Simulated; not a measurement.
Records of electronic-structure calculations.

From HSE06 to G0W0: Sr2GaSbO6 (I4/m). It takes space group I4/m (No. 87, tetragonal). Conventional cell: a = 5.595 Å, b = 5.595 Å, c = 8.106 Å, α = 90.00°, β = 90.00°, γ = 90.00°. Sr has 12 O at 2.61 to 3.07 Å nearest. Ga has 6 O at 2.00 to 2.04 Å nearest. Nearest to Sb lie 6 O at 2.01 Å. Nearest to O lie 1 Ga at 2.00 Å and 1 Sb at 2.01 Å and 4 Sr at 2.61 to 3.07 Å. Nearest to O lie 1 Sb at 2.01 Å and 1 Ga at 2.04 Å and 4 Sr at 2.80 Å. Farther neighbours and most contacts between anions are not listed. The calculation used G0W0 on HSE06, plane waves, PAW; PAW set soft_1 (and 1 further level or step), with cutoff 420 eV, 4×4×4 k-mesh, PAW set soft 1, empty bands 270, screening cutoff 96 eV, screening contour deformation, QP bands (v3, c3) in one of its runs. The HSE06 gap over mesh and listed points is 2.824 eV, from k = (0.000, 0.000, 0.167) to k = Γ and the G0W0@HSE06 gap over all 14 irreducible mesh points is 3.603 eV, from k = (-0.500, -0.500, -0.500) to k = Γ. The GW settings are 4×4×4 mesh, 270 empty bands, screening to 96 eV, PAW set soft_1 files and the known limits are finite bands, screening cutoff and k mesh; no spin-orbit coupling in G0W0; d shells not analysed. It took 2 runs, 1.9 min in all on 1 × NVIDIA H100 80GB HBM3 (shared by 6 runs) with 2 threads of AMD EPYC 7R13 (Zen 3), shared host (the runs of this entry). Over all 14 irreducible mesh points the G0W0 gap is 3.603 eV, from k = (-0.500, -0.500, -0.500) to k = Γ. The HSE06 gap of this run on the mesh is 2.826 eV. The two states that bound the G0W0 gap lie that far apart at the start, so the correction of the gap is 3.603 − 2.826 = +0.777 eV. The valence state moves by 8.235 − 8.105 = +0.130 eV and the conduction state by 11.838 − 10.931 = +0.907 eV, on the run's own scale; how far single levels stand from their limit in bands is not shown. In doubt: masses and optical values from hybrid runs of this build are listed as unsure (in some of the runs), which bears on the screening that GW takes from such a start. The cell and positions are those that the Materials Project relaxed with its own functionals (PBE, PBE+U or r2SCAN), kept fixed. Limits: no spin-orbit coupling. Two runs of this series at another level, not shown as steps, test spin-orbit coupling. LDA+SOC against LDA: 1.207 − 1.206 = +0.001 eV. Mesh, set of files and cutoff are the same, but the valence top lies at another k point, so this need not be the shift of one pair of states. The spin-orbit run sees mesh and listed points alone, so its gap is an upper bound: the coupling can move an edge off these points, and the change over the zone, its sign included where it is small, is not known.

[Runs of the session that timed out or met a known fault of the program may be left out.]

[Cells called generated may have been cut or substituted from an entry of the Crystallography Open Database or the Materials Project.]

[Hosts, paths, dates, database ids (printed as entryN), source tags and the programs' standing remarks are cut or masked in the printed files.]
